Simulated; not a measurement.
## Charge state −1 of Ba_Li in LiF (Fm-3m)

How does the lattice of LiF (Fm-3m) respond to Ba_Li at charge −1, and which states lie at the filling edge? The model is a cell of 54 host atoms with 1 Li taken out and 1 Ba put in.

Main program and level: unnamed code; plane-wave PAW DFT, PBEsol; relaxation and single points of a defect supercell at fixed charge in a uniform background.

**1. Starting point**

The cell holds 54 atoms: 26 Li, 27 F and 1 Ba. Cell: a = 8.499 Å, b = 8.499 Å, c = 8.499 Å, α = 60.0°, β = 60.0°, γ = 60.0°. It derives from LiF (space group Fm-3m). Nearest the centre at fractional (0.667, 0.667, 0.333): Ba51 at 0.00 Å, F28 at 2.00 Å, F34 at 2.00 Å, F32 at 2.00 Å, F44 at 2.00 Å, F46 at 2.00 Å, F50 at 2.00 Å, Li13 at 2.83 Å. The cell carries charge −1.

Coordinates:

```xyz
54
Lattice="0.0000 6.0099 6.0099 6.0099 0.0000 6.0099 6.0099 6.0099 0.0000" Properties=species:S:1:pos:R:3 pbc="T T T"
Li    0.0000    0.0000    0.0000
F     2.0033    2.0033    2.0033
Li    2.0033    2.0033    0.0000
F     4.0066    4.0066    2.0033
Li    4.0066    4.0066    0.0000
F     6.0099    6.0099    2.0033
Li    2.0033    0.0000    2.0033
F     4.0066    2.0033    4.0066
Li    4.0066    2.0033    2.0033
F     6.0099    4.0066    4.0066
Li    6.0099    4.0066    2.0033
F     8.0132    6.0099    4.0066
Li    4.0066    0.0000    4.0066
F     6.0099    2.0033    6.0099
Li    6.0099    2.0033    4.0066
F     8.0132    4.0066    6.0099
Li    8.0132    4.0066    4.0066
F    10.0165    6.0099    6.0099
Li    0.0000    2.0033    2.0033
F     2.0033    4.0066    4.0066
Li    2.0033    4.0066    2.0033
F     4.0066    6.0099    4.0066
Li    4.0066    6.0099    2.0033
F     6.0099    8.0132    4.0066
Li    2.0033    2.0033    4.0066
F     4.0066    4.0066    6.0099
Li    4.0066    4.0066    4.0066
F     6.0099    6.0099    6.0099
Li    6.0099    6.0099    4.0066
F     8.0132    8.0132    6.0099
Li    4.0066    2.0033    6.0099
F     6.0099    4.0066    8.0132
Li    6.0099    4.0066    6.0099
F     8.0132    6.0099    8.0132
Li    8.0132    6.0099    6.0099
F    10.0165    8.0132    8.0132
Li    0.0000    4.0066    4.0066
F     2.0033    6.0099    6.0099
Li    2.0033    6.0099    4.0066
F     4.0066    8.0132    6.0099
Li    4.0066    8.0132    4.0066
F     6.0099   10.0165    6.0099
Li    2.0033    4.0066    6.0099
F     4.0066    6.0099    8.0132
Li    4.0066    6.0099    6.0099
F     6.0099    8.0132    8.0132
Li    6.0099    8.0132    6.0099
F     8.0132   10.0165    8.0132
Li    4.0066    4.0066    8.0132
F     6.0099    6.0099   10.0165
Ba    6.0099    6.0099    8.0132
F     8.0132    8.0132   10.0165
Li    8.0132    8.0132    8.0132
F    10.0165   10.0165   10.0165
```

Screening for the image-charge correction: ε∞ = 2.09, ε0 = 9.46, from a response run on this crystal (DFPT, PBEsol) at that run's own cell.

The cell's shortest repeat is 8.5 Å.

**2. Relaxation, PBEsol**

Random displacements of about 0.05 Å break the site symmetry at the start, so that the relaxation can reach a distorted minimum if there is one. Forces are taken at one point at (¼, ¼, ¼). The cell holds 1 electron more than the neutral one, with a uniform background that keeps it neutral on the whole.

qm1.relax/input.yaml

```yaml
crystal:
  lattice:
    - [0.0, 2.00329385, 2.00329385]
    - [2.00329385, 0.0, 2.00329385]
    - [2.00329385, 2.00329385, 0.0]
  atoms:
    - { symbol: Li, position: [0.0, 0.0, 0.0] }
    - { symbol: F, position: [0.5, 0.5, 0.5] }
  supercell: [3, 3, 3]
  defects: [{ substitution: { at: 50, symbol: Ba } }]
total_charge: -1
basis:
  ecutwfc: 420
  xc_grid: 2
hamiltonian:
  xc: pbesol
  pseudopotentials: { kind: paw, paw: { folder: soft_1 }, xc_functional: pbe }
kpoints:
  mp_grid: { grid: [1, 1, 1], shift: [0.25, 0.25, 0.25] }
scf:
  occupations: { method: fixed }
  max_iter: 60
output:
  forces: true
  charged_corrections: { epsilon: 2.09, static_epsilon: 9.46 }
relax:
  f_tol: 0.02
  max_steps: 80
  random_displacement: { amplitude: 0.05, seed: 7664 }
checkpoint:
  write: "../qm1.relax.run"
  compress: false
  write_wavefunctions: true
  write_every: 100000
```

Launch:

```sh
$ dft run input.yaml --threads 4 --pin off --max-ram 7536MiB --backend cpu --events-out ev --progress --plain --runs-dir out
```

Numbers of over 12 decimals in the logs are rounded to 6 here.

Output:

```text
[... repeated set-up lines and file paths are left out, and long positions are rounded to six places ...]
Engine: dft, aarch64-unknown-linux-gnu
Pseudopotentials: kind: paw
Pseudopotential: Li, paw, valence charge 3, recommended cutoff 420 eV (normal), soft_1/Li.paw
Pseudopotential: F, paw, valence charge 7, recommended cutoff 420 eV (normal), soft_1/F.paw
Pseudopotential: Ba, paw, valence charge 10, recommended cutoff 420 eV (normal), soft_1/Ba.paw
Functional definition: PBEsol
  exchange = pbesol_x
  correlation = pbesol_c
Crystal: 54 atoms, lattice volume = 434.138 Å³
Basis set: ecut = 420 eV, 8441 PW (Γ), exchange–correlation on 120×120×120 points (8 copies of the dense FFT grid, shifted against one another)
Bands: 193, of which v1, the nominal top of the filled ones, is band 139 counted from 1 (138 counted from 0)
Symmetry: 1 space group operations
k-points: 1
Non-local potential: Li, projectors of the file, l = 0: 3, l = 1: 2, l = 2: 1
Non-local potential: F, projectors of the file, l = 0: 2, l = 1: 2, l = 2: 1
Non-local potential: Ba, projectors of the file, l = 0: 3, l = 1: 2, l = 2: 2, l = 3: 2
PAW form: soft (Blöchl's): semilocal exchange-correlation on the pseudo side does not see the compensation charge
PAW frozen core: F, regenerated for the run's functional, and the local potential with it (the file was generated under x = pbe(κ = 0.804, μ = 0.219515), c = pbe(β = 0.066725))
PAW frozen core: Ba, regenerated for the run's functional, and the local potential with it (the file was generated under x = pbe(κ = 0.804, μ = 0.219515), c = pbe(β = 0.066725))
PAW one-centre angular grid: Li, 110 points (default); XC on 64 Gauss nodes
PAW one-centre angular grid: F, 110 points (default); XC on 64 Gauss nodes
PAW one-centre angular grid: Ba, 194 points (default); XC on 64 Gauss nodes
Initial density: superposition of atomic densities (chi_scale 0.1, normalization cell, long waves kept (reshape's long-wave potential 0.18 eV rms))
Initial wavefunctions: pseudopotential atomic-orbital guess
Functional: x = pbesol(κ = 0.804, μ = 0.123457), c = pbesol(β = 0.046)
SCF iter   1: F=—  HF=-32821.834271 eV  |F-HF|=—  |Δ(HF+E_count)|=         —  Δρ=9.53e-2  dr2=6.74e1  ethr=3.10e-3  ⟨swp⟩=7.0  Hψ=705  notcnv=0  defer=51
preconditioner: auto → Resta (q_TF=auto, 2.533 Å⁻¹)  ε∞=3.1  [insulator: Δε(μ)=0.121 eV  Ē_g=17.932 eV  n_scr=112 (ndim 8)  ℏωp=25.9 eV  f_vac=0.000  ε∞_Penn≈3.1]
SCF iter   2: F=—  HF=-32809.997051 eV  |F-HF|=—  |Δ(HF+E_count)|=    1.18e1  Δρ=3.93e-2  dr2=3.63e0  ethr=3.10e-3  ⟨swp⟩=7.0  Hψ=341  notcnv=0  defer=51
SCF iter   3: F=—  HF=-32809.804757 eV  |F-HF|=—  |Δ(HF+E_count)|=   1.92e-1  Δρ=1.81e-2  dr2=9.08e-1  ethr=1.31e-3  ⟨swp⟩=6.0  Hψ=322  notcnv=0  defer=50
SCF iter   4: F=—  HF=-32809.807742 eV  |F-HF|=—  |Δ(HF+E_count)|=   2.98e-3  Δρ=5.17e-3  dr2=8.78e-2  ethr=3.27e-4  ⟨swp⟩=2.0  Hψ=289  notcnv=0  defer=52
SCF iter   5: F=—  HF=-32809.797714 eV  |F-HF|=—  |Δ(HF+E_count)|=   1.00e-2  Δρ=1.41e-3  dr2=6.51e-3  ethr=3.16e-5  ⟨swp⟩=6.0  Hψ=267  notcnv=0  defer=52
SCF iter   6: F=—  HF=-32809.800229 eV  |F-HF|=—  |Δ(HF+E_count)|=   2.51e-3  Δρ=7.53e-4  dr2=1.24e-3  ethr=2.34e-6  ⟨swp⟩=5.0  Hψ=311  notcnv=0  defer=52
SCF iter   7: F=—  HF=-32809.800011 eV  |F-HF|=—  |Δ(HF+E_count)|=   2.17e-4  Δρ=1.69e-4  dr2=7.92e-5  ethr=4.47e-7  ⟨swp⟩=4.0  Hψ=261  notcnv=0  defer=52
SCF iter   8: F=-32809.800042 eV  HF=-32809.800042 eV  |F-HF|=7.66e-8  |Δ(HF+E_count)|=   3.11e-5  Δρ=2.93e-5  dr2=3.38e-6  ethr=3.60e-9  ⟨swp⟩=9.0  Hψ=754  notcnv=0
SCF 1 converged in 8 iterations: F = -32809.800042 eV  dr2 = 3.38e-6
  greatest PAW one-centre occupation: 1.000 electrons in one spin orbital (limit 2), on the Li atom at site 14 (counted from 0), in its partial waves of l = 0
relax step   1: F+E_penalty+E_count = -32809.80004230 eV  Δ(F+E_penalty+E_count) = +0.000e0 eV  max|allowed force component| = 8.950e0 eV/Å  Δτ_max = 0.0000 Å  (8 SCF iters, dr2 threshold 1.00e-5 eV, accepted)
[... the SCF cycles and remarks between the steps are left out from here to the last step ...]
relax step   2: F+E_penalty+E_count = -32816.00390927 eV  Δ(F+E_penalty+E_count) = -6.204e0 eV  max|allowed force component| = 2.822e0 eV/Å  Δτ_max = 0.1990 Å  (6 SCF iters, dr2 threshold 1.00e-4 eV, accepted)
relax step   3: F+E_penalty+E_count = -32817.92650824 eV  Δ(F+E_penalty+E_count) = -1.923e0 eV  max|allowed force component| = 1.553e0 eV/Å  Δτ_max = 0.2000 Å  (6 SCF iters, dr2 threshold 1.00e-4 eV, accepted)
relax step   4: F+E_penalty+E_count = -32818.47982669 eV  Δ(F+E_penalty+E_count) = -5.533e-1 eV  max|allowed force component| = 4.628e-1 eV/Å  Δτ_max = 0.1951 Å  (6 SCF iters, dr2 threshold 1.00e-4 eV, accepted)
relax step   5: F+E_penalty+E_count = -32818.56924782 eV  Δ(F+E_penalty+E_count) = -8.942e-2 eV  max|allowed force component| = 1.463e-1 eV/Å  Δτ_max = 0.0440 Å  (5 SCF iters, dr2 threshold 1.90e-5 eV, accepted)
relax step   6: F+E_penalty+E_count = -32818.71919782 eV  Δ(F+E_penalty+E_count) = -1.500e-1 eV  max|allowed force component| = 4.942e-1 eV/Å  Δτ_max = 0.2000 Å  (8 SCF iters, dr2 threshold 1.90e-6 eV, accepted)
relax step   7: F+E_penalty+E_count = -32818.85668327 eV  Δ(F+E_penalty+E_count) = -1.375e-1 eV  max|allowed force component| = 4.082e-1 eV/Å  Δτ_max = 0.0555 Å  (5 SCF iters, dr2 threshold 2.44e-5 eV, accepted)
relax step   8: F+E_penalty+E_count = -32818.94303633 eV  Δ(F+E_penalty+E_count) = -8.635e-2 eV  max|allowed force component| = 4.181e-1 eV/Å  Δτ_max = 0.2000 Å  (6 SCF iters, dr2 threshold 1.00e-4 eV, accepted)
relax step   9: F+E_penalty+E_count = -32818.76708201 eV  Δ(F+E_penalty+E_count) = +1.760e-1 eV  max|allowed force component| = 6.820e-1 eV/Å  Δτ_max = 0.1943 Å  (7 SCF iters, dr2 threshold 1.00e-4 eV, rejected (line search))
relax step  10: F+E_penalty+E_count = -32819.02755976 eV  Δ(F+E_penalty+E_count) = -8.452e-2 eV  max|allowed force component| = 1.494e-1 eV/Å  Δτ_max = 0.0945 Å  (8 SCF iters, accepted)
relax step  11: F+E_penalty+E_count = -32819.04537251 eV  Δ(F+E_penalty+E_count) = -1.781e-2 eV  max|allowed force component| = 4.245e-2 eV/Å  Δτ_max = 0.0438 Å  (6 SCF iters, dr2 threshold 2.85e-6 eV, accepted)
relax step  12: F+E_penalty+E_count = -32818.98623975 eV  Δ(F+E_penalty+E_count) = +5.913e-2 eV  max|allowed force component| = 2.365e-1 eV/Å  Δτ_max = 0.0874 Å  (7 SCF iters, rejected (line search))
SCF iter   1: F=—  HF=-32819.045648 eV  |F-HF|=—  |Δ(HF+E_count)|=         —  Δρ=4.32e-3  dr2=2.61e-2  ethr=9.91e-5  ⟨swp⟩=5.0  Hψ=365  notcnv=0  defer=52
SCF iter   2: F=—  HF=-32819.045932 eV  |F-HF|=—  |Δ(HF+E_count)|=   2.84e-4  Δρ=2.19e-3  dr2=7.04e-3  ethr=9.40e-6  ⟨swp⟩=2.0  Hψ=234  notcnv=0  defer=52
SCF iter   3: F=—  HF=-32819.046774 eV  |F-HF|=—  |Δ(HF+E_count)|=   8.42e-4  Δρ=6.44e-4  dr2=1.23e-3  ethr=2.53e-6  ⟨swp⟩=2.0  Hψ=235  notcnv=0  defer=52
SCF iter   4: F=—  HF=-32819.046538 eV  |F-HF|=—  |Δ(HF+E_count)|=   2.35e-4  Δρ=1.30e-4  dr2=5.26e-5  ethr=4.42e-7  ⟨swp⟩=2.0  Hψ=233  notcnv=0  defer=51
SCF iter   5: F=—  HF=-32819.047045 eV  |F-HF|=—  |Δ(HF+E_count)|=   5.06e-4  Δρ=5.86e-5  dr2=9.26e-6  ethr=1.89e-8  ⟨swp⟩=2.0  Hψ=244  notcnv=0  defer=50
SCF iter   6: F=—  HF=-32819.047043 eV  |F-HF|=—  |Δ(HF+E_count)|=   2.05e-6  Δρ=1.48e-5  dr2=7.64e-7  ethr=3.33e-9  ⟨swp⟩=2.0  Hψ=244  notcnv=0  defer=50
SCF iter   7: F=—  HF=-32819.047043 eV  |F-HF|=—  |Δ(HF+E_count)|=   9.05e-9  Δρ=4.67e-6  dr2=1.05e-7  ethr=3.60e-11  ⟨swp⟩=4.0  Hψ=539  notcnv=0
SCF iter   8: F=-32819.047043 eV  HF=-32819.047043 eV  |F-HF|=3.95e-9  |Δ(HF+E_count)|=   1.51e-8  Δρ=1.58e-6  dr2=1.11e-8  ethr=3.60e-11  ⟨swp⟩=3.0  Hψ=473  notcnv=0
SCF 13 converged in 8 iterations: F = -32819.047043 eV  dr2 = 1.11e-8
relax step  13: F+E_penalty+E_count = -32819.04704268 eV  Δ(F+E_penalty+E_count) = -1.670e-3 eV  max|allowed force component| = 1.814e-2 eV/Å  Δτ_max = 0.0149 Å  (8 SCF iters, accepted)
NSCF: frozen V_eff on 1 k-points
the band table was solved once a step of the walk had ended and its energy, with any forces and stress, was formed, with the checks that follow a solve (930 applications of the Hamiltonian). They found nothing against the state; [...]
SCF converged after 8 iterations
Free energy (F): -32819.047043 eV
Harris-Foulkes:  -32819.047043 eV  (|F-HF|=3.95e-9)
Internal energy: -32819.047043 eV  (E = F + TS)
E sigma→0 (E₀):  -32819.047043 eV
Fermi energy:    10.070554 eV
--- Per-component energies (eV) ---
  E_band       = -2882.462450
  E_kinetic    = 6018.638985
  E_local      = -17575.940053  (includes V_loc(G=0)·N_el)
  E_nonlocal   = 1965.839198
  E_hartree    = 6146.239453
  E_xc         = -2523.693529
  E_vxc        = -3135.536297  (∫ρ·V_xc dr)
  E_paw        = -11059.495500  (= ΣΔE_a)
  E_vpaw       = -2447.973593  (= ΣTr[D̂ρ^β])
  E_aug_tail   = 0.025840  (compensation charges beyond the density's cutoff)
  E_ewald      = -15791.958826
  E_core_change = 1.297389  (= ΣΔE_core)
  E_smearing   = -0.000000  (= −TS)
  E_closure    = 0.000000  (closes the sum)
  E_deformation_potential = -17.022718  (in the stress; not in F)
  Σ components = -32819.047043   (vs F -32819.047043, Δ=0.00e0)
--- Forces (eV/Å), atoms counted from 1 ---
  atom   1  Li    -0.00099088    -0.00129787     0.00103067
  atom   2  F      0.00106743    -0.00114176    -0.00838979
  [... 25 atoms left out ...]
  atom  28  F     -0.00649358    -0.00610789     0.00512972
  [... 3 atoms left out ...]
  atom  32  F     -0.00322389    -0.00548012    -0.00310540
  [... 1 atom left out ...]
  atom  34  F      0.00040848     0.00563113     0.00512804
  atom  35  Li     0.00295586     0.00106379     0.00094925
  [... 8 atoms left out ...]
  atom  44  F     -0.00789974    -0.00314124    -0.00069197
  [... 1 atom left out ...]
  atom  46  F      0.00794142    -0.00242668     0.00598423
  atom  47  Li    -0.00002108     0.00128937    -0.00037719
  [... 2 atoms left out ...]
  atom  50  F      0.00702935     0.00813531    -0.01813880
  atom  51  Ba     0.00528408     0.00642195     0.00931550
  [... 1 atom left out ...]
  atom  53  Li    -0.00119615     0.00100968    -0.00424509
  [... 1 atom left out ...]
  max |Σ_I F_I| component: 4.94e-5 eV/Å
--- Charged-cell corrections in eV (Makov–Payne, q = -1.000 e, ε = 9.460) ---
  F (periodic)     = -32819.047043  (uncorrected; the corrections below are reported, never added to it)
  E_corr1          = +0.290309  (monopole, q²α_M/2εL)
  F Makov-Payne    = -32818.756733  (F + E_corr1; no measured alignment; for a localised charge, not one spread in a band: unchecked)
  no potential alignment in this run, which stands beside a crystal: run the host's input off dft write-host-input, and read the two finished runs by dft place-levels (neither reads a slab, a wire or a sheet, whose cell leaves a vacuum)
--- Band table (eV) ---
  k-point 0: bands = ["-38.6523", "-38.6510", "-38.2941", "-38.2653", [... 185 left out ...] "18.4718", "18.5154", "18.7449", "18.8734"]
--- Relaxed structure (13 steps of the walk, 11 accepted, 0 SCFs on fresh bases) ---
  F+E_penalty+E_count = -32819.04704268 eV   max|allowed force component| = 1.814e-2 eV/Å
  atoms:
    - { symbol: Li, position: [0.006843, 0.005111, -0.006873] }
    - { symbol: F, position: [0.169786, 0.167987, 0.162787] }
    [... 25 atoms left out ...]
    - { symbol: F, position: [0.470286, 0.468782, 0.489923] }
    [... 3 atoms left out ...]
    - { symbol: F, position: [0.433813, 0.862400, 0.172704] }
    [... 1 atom left out ...]
    - { symbol: F, position: [0.470930, 0.899406, 0.493457] }
    - { symbol: Li, position: [0.324751, 0.660492, 0.686794] }
    [... 8 atoms left out ...]
    - { symbol: F, position: [0.863973, 0.431833, 0.172828] }
    [... 1 atom left out ...]
    - { symbol: F, position: [0.901421, 0.468799, 0.493317] }
    - { symbol: Li, position: [0.662438, 0.323013, 0.686919] }
    [... 2 atoms left out ...]
    - { symbol: F, position: [0.864941, 0.863337, 0.174897] }
    - { symbol: Ba, position: [0.667722, 0.665764, 0.332849] }
    [... 1 atom left out ...]
    - { symbol: Li, position: [0.661270, 0.660103, 0.686029] }
    [... 1 atom left out ...]
```

Run time: 50 s. Hardware: 4 threads of Arm Neoverse V1, shared host; peak memory 0.84 GiB; 3.1 min of CPU time.

Step by step:

| step | energy less that of the first step (eV) | largest force component (eV/Å) |
| --- | --- | --- |
| 1 | 0.0000 | 8.9499 |
| 2 | -6.2039 | 2.8217 |
| 3 | -8.1265 | 1.5532 |
| 4 | -8.6798 | 0.4628 |
| 5 | -8.7692 | 0.1463 |
| 6 | -8.9192 | 0.4942 |
| 7 | -9.0566 | 0.4082 |
| 8 | -9.1430 | 0.4181 |
| 9 | -8.9670 | 0.6820 |
| 10 | -9.2275 | 0.1494 |
| 11 | -9.2453 | 0.0424 |
| 12 | -9.1862 | 0.2365 |
| 13 | -9.2470 | 0.0181 |

Relaxation steps 9, 12 were tried and not accepted.

The atoms that moved most (Å, from the sites as typed, ahead of the random displacement, the mean shift of all atoms taken out):

| atom | dx | dy | dz | length |
| --- | --- | --- | --- | --- |
| F28 | -0.241 | -0.242 | -0.368 | 0.502 |
| F50 | 0.237 | 0.236 | 0.369 | 0.498 |
| F44 | -0.365 | 0.218 | -0.227 | 0.482 |
| F32 | 0.218 | -0.365 | -0.225 | 0.481 |
| F46 | -0.221 | 0.366 | 0.220 | 0.481 |
| F34 | 0.365 | -0.217 | 0.221 | 0.479 |
| F54 | -0.168 | -0.167 | 0.158 | 0.285 |
| F30 | 0.168 | 0.168 | -0.155 | 0.284 |

The largest force component ends at 0.0181 eV/Å, within the tolerance of 0.02 eV/Å. The energy fell by 9.25 eV, counted from the randomly displaced start.

Neighbours of Ba51 at the end:

| atom | distance (Å) |
| --- | --- |
| F44 | 2.388 |
| F32 | 2.389 |
| F46 | 2.389 |
| F34 | 2.390 |
| F28 | 2.395 |
| F50 | 2.396 |
| Li49 | 2.949 |
| Li53 | 2.951 |
| Li9 | 2.960 |
| Li21 | 2.961 |
| Li15 | 2.962 |
| Li45 | 2.962 |
| Li47 | 2.962 |
| Li35 | 2.962 |
| Li33 | 2.962 |
| Li37 | 2.963 |

(Part 1 of 2 ends here.)

[Logs are printed without paths, hosts, clocks, repeated set-up lines and the standing remarks that a program may print on its own settings, such as how far it seeks lower states.]

[Hosts, paths, dates, database ids (printed as entryN), source tags and the programs' standing remarks are cut or masked in the printed files.]

[A defect's name tells the site on which it was built; relaxed atoms can leave that site.]

[For some hosts the program warned that the k-mesh of the response run may be too coarse for force constants and the static dielectric constant; such warnings are not shown here.]
